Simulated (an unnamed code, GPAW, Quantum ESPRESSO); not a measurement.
# Simulated XPS, UPS and emission spectra of AuCu3

Wanted: projected DOS of AuCu3, weighted into photoemission and X-ray emission spectra, at several levels of theory.

Program: unnamed code, Quantum ESPRESSO 7.5 and GPAW 26.7.0. Level of theory: DFT, PBE, plane-wave PAW, default files, scalar-relativistic, in the first sound run; inputs show where later runs differ. Results are calculated unless marked as measured.

## 1. Starting point

The structure is cubic, space group Pm-3m (No. 221). Conventional cell: a = 3.740 Å, b = 3.740 Å, c = 3.740 Å, α = 90.00°, β = 90.00°, γ = 90.00°. Nearest to Au lie 12 Cu at 2.64 Å. Nearest to Cu lie 8 Cu at 2.64 Å and 4 Au at 2.64 Å. Farther neighbours are not listed.

## 2. Self-consistent run, DOS and bands

First the ground state, then the DOS by atom and shell, which the cross sections turn into spectra. The DOS is taken on a denser mesh than the density.

The input, input.yaml:

```yaml
crystal:
  lattice:
    - [3.74, 0.0, 0.0]
    - [0.0, 3.74, 0.0]
    - [0.0, 0.0, 3.74]
  atoms:
    - { symbol: Au, position: [0.0, 0.0, 0.0] }
    - { symbol: Cu, position: [0.5, 0.5, 0.0] }
    - { symbol: Cu, position: [0.5, 0.0, 0.5] }
    - { symbol: Cu, position: [0.0, 0.5, 0.5] }
kpoints:
  mp_grid: { grid: [10, 10, 10] }
  band_path:
    path:
      - [[0.0, 0.0, 0.0], [0.0, 0.5, 0.0], [0.5, 0.5, 0.0], [0.0, 0.0, 0.0], [0.5, 0.5, 0.5], [0.0, 0.5, 0.0]]
      - [[0.5, 0.5, 0.5], [0.5, 0.5, 0.0]]
    npoints: 15
scf:
  occupations: { method: fermi_dirac, width: 0.05 }
  n_extra_bands: 12
hamiltonian:
  xc: pbe
  pseudopotentials: { kind: paw }
output:
  forces: true
  stress: true
  dos:
    projected: true
    de: 0.05
    e_range: [-30, 12]
    nscf_kmesh: { grid: [16, 16, 16] }
  fatbands: true
  write_density: true
  write_potential: true
  elf: true
  volumetric_format: npy
```

Started as:

```console
dft run input.yaml --threads 4 --pin off --max-ram 8192MiB --backend cpu --events-out ev --progress --plain --runs-dir out
```

Numbers of over 12 decimals in the logs are rounded to 6 here.

The log of the run:

```text
scf.n_extra_bands = 12 over 38 filled bands (N_el = 76.0): the run solves 50 bands
Engine: dft, x86_64-unknown-linux-gnu
Pseudopotentials: kind: paw
Pseudopotential: Au, paw, valence charge 19, recommended cutoff 420 eV (normal), Au.paw
Pseudopotential: Cu, paw, valence charge 19, recommended cutoff 420 eV (normal), Cu.paw
Functional definition: PBE
  parameter kappa = 0.804
  parameter beta = 0.066725
  exchange = pbe_x(kappa = kappa, mu = beta*pi^2/3)
  correlation = pbe_c(beta = beta)
Crystal: 4 atoms, lattice volume = 52.314 Å³
Basis set: ecut = 420 eV, 1021 PW (Γ), exchange–correlation on 50×50×50 points (8 copies of the dense FFT grid, shifted against one another)
Bands: 50, of which v1, the nominal top of the filled ones, is band 38 counted from 1 (37 counted from 0)
Symmetry: 48 space group operations
Space group: Pm-3m (ITA 221), of the structure as read, at distance tolerance 3.7e-5 Å
k-points: 56 of 1000
Non-local potential: Au, projectors of the file, l = 0: 3, l = 1: 2, l = 2: 2, l = 3: 1
Non-local potential: Cu, projectors of the file, l = 0: 3, l = 1: 2, l = 2: 3, l = 3: 1
PAW form: soft (Blöchl's): semilocal exchange-correlation on the pseudo side does not see the compensation charge
PAW one-centre angular grid: Au, 590 points (default); XC on 64 Gauss nodes
PAW one-centre angular grid: Cu, 590 points (default); XC on 64 Gauss nodes
Initial density: superposition of atomic densities (neutral atoms: chi_scale 0, normalization atom), corrected by the library's trained network
Initial wavefunctions: pseudopotential atomic-orbital guess
Functional: x = pbe(κ = 0.804, μ = 0.219515), c = pbe(β = 0.066725)
SCF iter   1: F=—  HF=-33024.988280 eV  |F-HF|=—  |Δ(HF+E_count)|=         —  Δρ=1.56e-3  dr2=6.61e-4  ethr=1.77e-3  ⟨swp⟩=5.6  Hψ=9652  notcnv=0  defer=74
preconditioner: auto → Kerker (q_TF=auto, 2.904 Å⁻¹)  [metal: Δε(μ)=0.134 eV  Ē_g=13.134 eV  σ=0.050 eV  W_gap=0.47  n_scr=18 (ndim 8)  ℏωp=34.1 eV  f_vac=0.000  D(μ)=1.63/eV (n_scr^D=6)]
SCF iter   2: F=—  HF=-33024.988658 eV  |F-HF|=—  |Δ(HF+E_count)|=   3.78e-4  Δρ=7.83e-4  dr2=1.71e-4  ethr=8.69e-7  ⟨swp⟩=2.5  Hψ=5570  notcnv=0  defer=175
SCF iter   3: F=—  HF=-33024.988768 eV  |F-HF|=—  |Δ(HF+E_count)|=   1.11e-4  Δρ=3.93e-4  dr2=7.72e-5  ethr=2.24e-7  ⟨swp⟩=2.0  Hψ=3467  notcnv=0  defer=175
SCF iter   4: F=—  HF=-33024.988750 eV  |F-HF|=—  |Δ(HF+E_count)|=   1.81e-5  Δρ=1.02e-4  dr2=9.20e-6  ethr=1.02e-7  ⟨swp⟩=2.2  Hψ=3450  notcnv=0  defer=175
SCF iter   5: F=—  HF=-33024.988748 eV  |F-HF|=—  |Δ(HF+E_count)|=   2.00e-6  Δρ=3.16e-5  dr2=1.02e-6  ethr=1.21e-8  ⟨swp⟩=2.1  Hψ=3722  notcnv=0  defer=175
SCF iter   6: F=—  HF=-33024.988748 eV  |F-HF|=—  |Δ(HF+E_count)|=   1.41e-7  Δρ=1.35e-5  dr2=1.15e-7  ethr=1.34e-9  ⟨swp⟩=2.2  Hψ=3478  notcnv=0  defer=175
SCF iter   7: F=-33024.988748 eV  HF=-33024.988748 eV  |F-HF|=4.51e-9  |Δ(HF+E_count)|=   9.17e-9  Δρ=4.69e-6  dr2=9.44e-9  ethr=1.32e-10  ⟨swp⟩=12.2  Hψ=18955  notcnv=0
SCF 1 converged in 7 iterations: F = -33024.988748 eV  dr2 = 9.44e-9
  greatest PAW one-centre occupation: 1.000 electrons in one spin orbital (limit 2), on the Au atom at site 0 (counted from 0), in its partial waves of l = 0
NSCF: frozen V_eff on 92 k-points
NSCF: frozen V_eff on 165 k-points
SCF converged after 7 iterations
Free energy (F): -33024.988748 eV
Harris-Foulkes:  -33024.988748 eV  (|F-HF|=4.51e-9)
Internal energy: -33024.976499 eV  (E = F + TS)
E sigma→0 (E₀):  -33024.982624 eV
Entropy (-TS):   -0.012249 eV (-3.062 meV/atom)
Fermi energy:    18.195141 eV
--- Per-component energies (eV) ---
  E_band       = -1253.737539
  E_kinetic    = 1504.857593
  E_local      = -14014.862322  (includes V_loc(G=0)·N_el)
  E_nonlocal   = 1249.513623
  E_hartree    = 6178.373778
  E_xc         = -496.907445
  E_vxc        = -622.318065  (∫ρ·V_xc dr)
  E_paw        = -14700.841339  (= ΣΔE_a)
  E_vpaw       = -1727.683419  (= ΣTr[D̂ρ^β])
  E_aug_tail   = 0.002033  (compensation charges beyond the density's cutoff)
  E_ewald      = -12745.112420
  E_smearing   = -0.012249  (= −TS)
  E_closure    = 0.000000  (closes the sum)
  Σ components = -33024.988748   (vs F -33024.988748, Δ=0.00e0)
--- Forces (eV/Å), atoms counted from 1 ---
  atom   1  Au    -0.00000000    -0.00000000    -0.00000000
  atom   2  Cu     0.00000000     0.00000000     0.00000000
  atom   3  Cu     0.00000000    -0.00000000    -0.00000000
  atom   4  Cu     0.00000000     0.00000000    -0.00000000
  max |Σ_I F_I| component: 8.44e-29 eV/Å
--- Stress (GPa, compression-positive) ---
        4.896891      -0.000000       0.000000
        0.000000       4.896891      -0.000000
        0.000000      -0.000000       4.896891
  P = ⅓ Tr σ = 4.8969 GPa (48.969 kbar)
--- Band table (eV; the first three rows and the last of 56) ---
  k-point 0: bands = [... 34 lower, 16.8390, 16.8390, 16.8390, 19.4279, 19.4279, 19.4279, 24.2489, 25.7679, ... 8 higher]
  k-point 1: bands = [... 34 lower, 16.7071, 16.7071, 16.8388, 18.7423, 19.8068, 19.8068, 24.5514, 25.7248, ... 8 higher]
  k-point 2: bands = [... 34 lower, 16.5360, 16.6983, 16.8383, 17.4022, 20.6823, 20.6823, 24.8514, 25.6045, ... 8 higher]
  k-point 55: bands = [... 34 lower, 16.6232, 16.6232, 17.0721, 17.1071, 17.1071, 17.1071, 20.7263, 22.3659, ... 8 higher]
```

It took 7 s on 4 threads of Intel Xeon at 2.60GHz (Ice Lake), shared host; peak memory 0.59 GiB; 26 s of CPU time.

In the SCF lines HF is the Harris–Foulkes energy and dr2 the Hartree energy of the density residual, in eV; the loop may stop once dr2 is under the threshold and the program's other checks hold. Hψ counts applications of the Hamiltonian.

This step gave:

```yaml
free_energy: -33024.9887 eV
energy_at_zero_smearing: -33024.9826 eV
smearing_term_ts: 0.01225 eV
fermi_energy: 18.20 eV
symmetry_operations: 48
pressure: 4.897 GPa
zero_of_energy: Fermi level
share_of_occupied_states_in_no_projected_shell: 0.0153 of the occupied states in the window
dos_at_the_fermi_level: 1.018 states/eV/cell
```

Electronic bands along the path, in eV, zero at the Fermi level; # counts the bands kept:

```
          point    #19    #20    #21    #22    #23    #24   #25   #26
              Γ  -1.41  -1.41  -1.41   1.18   1.18   1.18  6.00  7.52
0.47 of the way  -1.76  -1.55  -1.41  -1.29   2.79   2.79  6.69  7.31
              X  -2.02  -1.95  -1.55  -1.41   5.77   5.77  6.53  6.53
0.47 of the way  -1.80  -1.77  -1.64  -1.60   2.38   2.89  6.94  7.16
              M  -2.26  -2.17  -0.54  -0.54  -0.43   0.31  8.54  9.46
0.47 of the way  -1.88  -1.85  -1.75  -0.03   0.23   4.63  5.00  7.48
              Γ  -1.41  -1.41  -1.41   1.18   1.18   1.18  6.00  7.52
0.47 of the way  -1.64  -1.58  -1.58   1.00   1.02   1.02  6.41  6.94
              R  -1.62  -1.62  -1.17  -1.14  -1.14  -1.14  2.48  4.12
0.53 of the way  -1.78  -1.72  -1.70  -1.68   2.40   2.56  3.71  4.46
              X  -2.02  -1.95  -1.55  -1.41   5.77   5.77  6.53  6.53
      jump to R  -1.62  -1.62  -1.17  -1.14  -1.14  -1.14  2.48  4.12
0.47 of the way  -1.85  -1.84  -0.66  -0.66  -0.52  -0.13  4.74  5.30
              M  -2.26  -2.17  -0.54  -0.54  -0.43   0.31  8.54  9.46
```

Of the projections kept (Au s, Au d, Cu s, Cu d, not projected), the largest for each band there; the rest of the weight can lie on other orbitals:

```
point        #19        #20                 #21                 #22                 #23                 #24                 #25                 #26
    Γ  Cu d 0.72  Cu d 0.72           Cu d 0.72  not projected 1.00  not projected 1.00  not projected 1.00           Au s 0.64           Cu s 0.90
    X  Cu d 0.80  Cu d 1.00           Cu d 1.00           Cu d 0.72  not projected 0.98  not projected 0.98  not projected 0.98  not projected 0.98
    M  Cu d 1.00  Cu d 1.00           Cu d 0.56           Cu d 0.56           Cu d 0.47           Cu s 0.50  not projected 0.99  not projected 0.93
    Γ  Cu d 0.72  Cu d 0.72           Cu d 0.72  not projected 1.00  not projected 1.00  not projected 1.00           Au s 0.64           Cu s 0.90
    R  Cu d 0.82  Cu d 0.82  not projected 1.00  not projected 1.00  not projected 1.00  not projected 1.00           Au s 0.76           Cu s 0.85
    X  Cu d 0.80  Cu d 1.00           Cu d 1.00           Cu d 0.72  not projected 0.98  not projected 0.98  not projected 0.98  not projected 0.98
```

The DOS has structure finer than the step of the table below, so its rows give means over 1 eV, whole bins alone (the curve runs from -11.2 to 12.0 eV). Peaks (eV: height): total -5.4: 14.9, -3.0: 17.3, -2.2: 15.7, -1.7: 20.8; Cu 3d -4.3: 5.43, -3.0: 15.7, -2.2: 14.6, -1.7: 18.8; Au 5d -6.1: 4.37, -5.4: 10.4, -1.7: 1.86; Cu 4s -6.1: 1.19, -4.3: 0.778, -0.6: 0.526, 4.3: 0.512; Au 6s -7.5: 0.262, -6.1: 0.416, -5.4: 0.624, -4.3: 0.613.

* holds the states left over by the projection beside any projected weight of its own, shared among the starred shells. DOS against E, zero at the Fermi level; means over each step; values in states/eV/cell:

```
E (eV)   total    Cu 3d    Au 5d   Cu 4s    Au 6s   Cu 4p*   Au 6p*
   -10  0.0259   7.3e-5        0  0.0181  0.00763   6.3e-5   3.4e-5
    -9   0.278  0.00206  0.00218   0.187   0.0848  0.00106   8.5e-4
    -8   0.559   0.0164   0.0309   0.323    0.183  0.00305  0.00220
    -7    1.05   0.0929    0.315   0.410    0.218  0.00643  0.00359
    -6    4.60    0.904     2.87   0.638    0.151   0.0236   0.0111
    -5    5.37     1.17     3.76   0.185    0.176   0.0533   0.0189
    -4    3.72     2.51    0.730   0.298    0.121   0.0406   0.0167
    -3    12.6     11.3    0.741   0.297   0.0442    0.159   0.0589
    -2    13.5     12.2     1.03   0.150   0.0435   0.0606   0.0214
    -1    1.85     1.10    0.180   0.359   0.0849   0.0979   0.0335
     0    1.05    0.282   0.0822   0.304    0.127    0.191   0.0639
     1    1.12    0.169   0.0714   0.329    0.131    0.312    0.104
     2   0.956   0.0850   0.0373   0.253   0.0811    0.375    0.125
     3   0.824   0.0521   0.0204   0.180   0.0817    0.368    0.123
     4   0.977   0.0490   0.0247   0.313    0.109    0.361    0.121
     5    1.15   0.0351   0.0281   0.416   0.0689    0.455    0.152
     6    1.06   0.0194   0.0155   0.256   0.0404    0.548    0.183
     7    1.27   0.0166   0.0115   0.309   0.0739    0.642    0.214
     8    1.43   0.0120   0.0100   0.296   0.0464    0.799    0.267
     9    1.63  0.00870  0.00621   0.164   0.0480     1.05    0.351
    10    1.48  0.00501  0.00365  0.0820   0.0231     1.02    0.342
    11    1.77  0.00357  0.00379  0.0464   0.0180     1.27    0.424
```

This run's widths, added to any smearing of the DOS itself: Gaussian 0.6 eV, Lorentzian 0.2 eV plus 0.03 an eV of depth. The intensity by binding energy, zero at the Fermi level; values in % of the maximum within 13 eV:

```
binding energy (eV)  21.2 eV  150 eV  1486.7 eV  9251.7 eV
               -1.0     1.15    1.07       1.26      0.676
               -0.5     1.80    1.68       2.02       1.20
                0.0     4.17    3.76       4.89       3.67
                0.5     8.38    8.17       9.91       6.78
                1.0     17.9    18.6       20.3       10.5
                1.5     56.8    63.1       62.5       23.6
                2.0     82.7    99.5       91.2       28.1
                2.5     77.4    96.5       85.8       24.4
                3.0     75.3    93.4       83.6       24.6
                3.5     54.7    61.7       60.4       22.6
                4.0     35.4    25.7       38.0       24.6
                4.5     44.7    17.5       46.3       40.0
                5.0     75.3    14.2       75.6       74.4
                5.5     97.5    15.8       97.6       97.7
                6.0     69.3    11.2       70.4       72.1
                6.5     39.1    6.48       40.7       43.6
                7.0     14.1    2.74       15.6       18.4
                7.5     6.25    1.52       7.62       10.5
                8.0     3.52    1.00       4.70       7.07
                8.5     2.19   0.705       3.10       4.89
                9.0     1.48   0.525       2.15       3.39
                9.5     1.06   0.400       1.45       2.11
               10.0    0.794   0.312      0.956       1.14
               10.5    0.630   0.257      0.706      0.730
               11.0    0.519   0.220      0.570      0.552
```

Maxima picked by a test of local sharpness, so broad peaks and shoulders can be missing; peaks within 0.45 eV of a curve's cut are left out. Valence peaks, by row:

```
photon energy (eV)  binding energy (eV)  height (% of the maximum within 13 eV)  main shell  its share (%)
              21.2                  5.4                                     100       Au 5d          91.59
              21.2                    2                                   82.88       Cu 3d          73.86
               150                  5.4                                   16.21       Cu 3d          79.84
               150                 2.05                                     100       Cu 3d          99.21
              1487                  5.4                                     100       Au 5d          89.43
              1487                    2                                   91.43       Cu 3d          76.34
              9252                  5.4                                     100       Au 5d           95.2
              9252                 1.85                                   29.23       Au 5d          79.94
```

Shapes are the site's partial DOS without matrix elements, which overweights lines from ligand s bands. The intensity by emission energy less the core level's binding energy, zero at the Fermi level; read off at these points; values in % of the unpolarised maximum:

```
emission energy less the core level's binding energy (eV)  Au L-beta5  Cu L-alpha
                                                   -11.00        21.6       0.508
                                                   -10.50        25.0       0.585
                                                   -10.00        29.2       0.683
                                                    -9.50        34.3       0.813
                                                    -9.00        40.5       0.994
                                                    -8.50        48.0        1.26
                                                    -8.00        56.9        1.67
                                                    -7.50        66.9        2.36
                                                    -7.00        77.4        3.67
                                                    -6.50        87.4        6.73
                                                    -6.00        95.1        10.7
                                                    -5.50        99.4        14.9
                                                    -5.22       100.0        15.6
                                                    -5.00        99.5        15.5
                                                    -4.50        96.0        21.4
                                                    -4.00        90.1        31.6
                                                    -3.50        83.1        65.3
                                                    -3.00        75.7        94.5
                                                    -2.50        68.4        98.3
                                                    -2.12        63.0        99.9
                                                    -2.00        61.3        98.9
                                                    -1.50        54.2        65.8
                                                    -1.00        47.4        25.5
                                                    -0.50        40.9        13.0
                                                     0.00        35.1        7.00
                                                     0.50        30.1        4.01
                                                     1.00        25.8        2.72
```

Sums over each group's atoms; left-over states aren't shared out by site. Site centres, by row:

```
group  element  shell  occupied states  centre of occupied part (eV)  centre up to the window's top (eV)
  Au1       Au     6s            1.164                        -5.568                              -1.555
  Au1       Au     5d            9.701                         -4.79                              -4.569
  Cu2       Cu     4s            3.015                        -4.944                             -0.1925
  Cu2       Cu     3d            29.38                        -2.763                              -2.663
```

Table of broadened DOS, unweighted empty DOS by E, zero at the Fermi level; read off at these points:

```
E (eV)  broadened DOS, unweighted empty DOS (states/eV/cell)
 -0.93                                                1.6e-4
 -0.62                                               0.00773
 -0.23                                                 0.204
 -0.03                                                 0.505
  0.07                                                 0.680
  0.38                                                  1.05
  0.68                                                  1.13
  0.78                                                  1.13
  1.07                                                  1.11
  1.38                                                  1.07
  1.68                                                  1.02
  2.08                                                 0.942
  2.38                                                 0.886
  2.67                                                 0.846
  3.08                                                 0.818
  3.38                                                 0.831
  3.67                                                 0.870
  3.98                                                 0.947
  4.38                                                  1.11
  4.67                                                  1.16
  4.97                                                  1.16
  5.38                                                  1.13
  5.67                                                  1.10
  5.97                                                  1.06
  6.38                                                  1.07
  6.67                                                  1.16
  6.97                                                  1.27
  7.28                                                  1.36
  7.67                                                  1.48
  7.97                                                  1.44
  8.28                                                  1.38
  8.68                                                  1.54
  8.97                                                  1.63
  9.28                                                  1.67
  9.47                                                  1.70
  9.68                                                  1.67
  9.97                                                  1.47
 10.28                                                  1.37
 10.57                                                  1.56
 10.97                                                  1.81
 11.28                                                  1.80
```

ELF in the ac plane at fractional y = 0.000, with atoms of Au and Cu within 0.2 Å of it. It is the smooth field of the valence electrons, not physical close to the nuclei.

Ten even steps from '0' (0.15) to '9' (0.87), each cell a mean:
```
76531100012456
65421100011345
43211000001223
21110000000111
11100023200011
00000279510000
00000289610000
00000145300000
11100001000111
33211000001123
54321000011245
76531100012456
87532100012467
```
Columns run along a (3.7 Å), rows up along c (3.7 Å). Atoms in or near the plane, at fractional coordinates: Au at (0.00, 0.00), Cu at (0.50, 0.50).

(Part 1 of 8 ends here.)

[Logs are printed without paths, hosts, clocks, repeated set-up lines and the standing remarks that a program may print on its own settings, such as how far it seeks lower states.]

[Hosts, paths, dates, database ids (printed as entryN), source tags and the programs' standing remarks are cut or masked in the printed files.]

[Maps of the electrostatic potential energy from the unnamed code leave out the sawtooth potential of an applied field or a dipole correction, so their vacuum need not be flat; work functions include it.]

[Peak lists hold at most the 14 tallest peaks of each spectrum; further lines can be left out.]
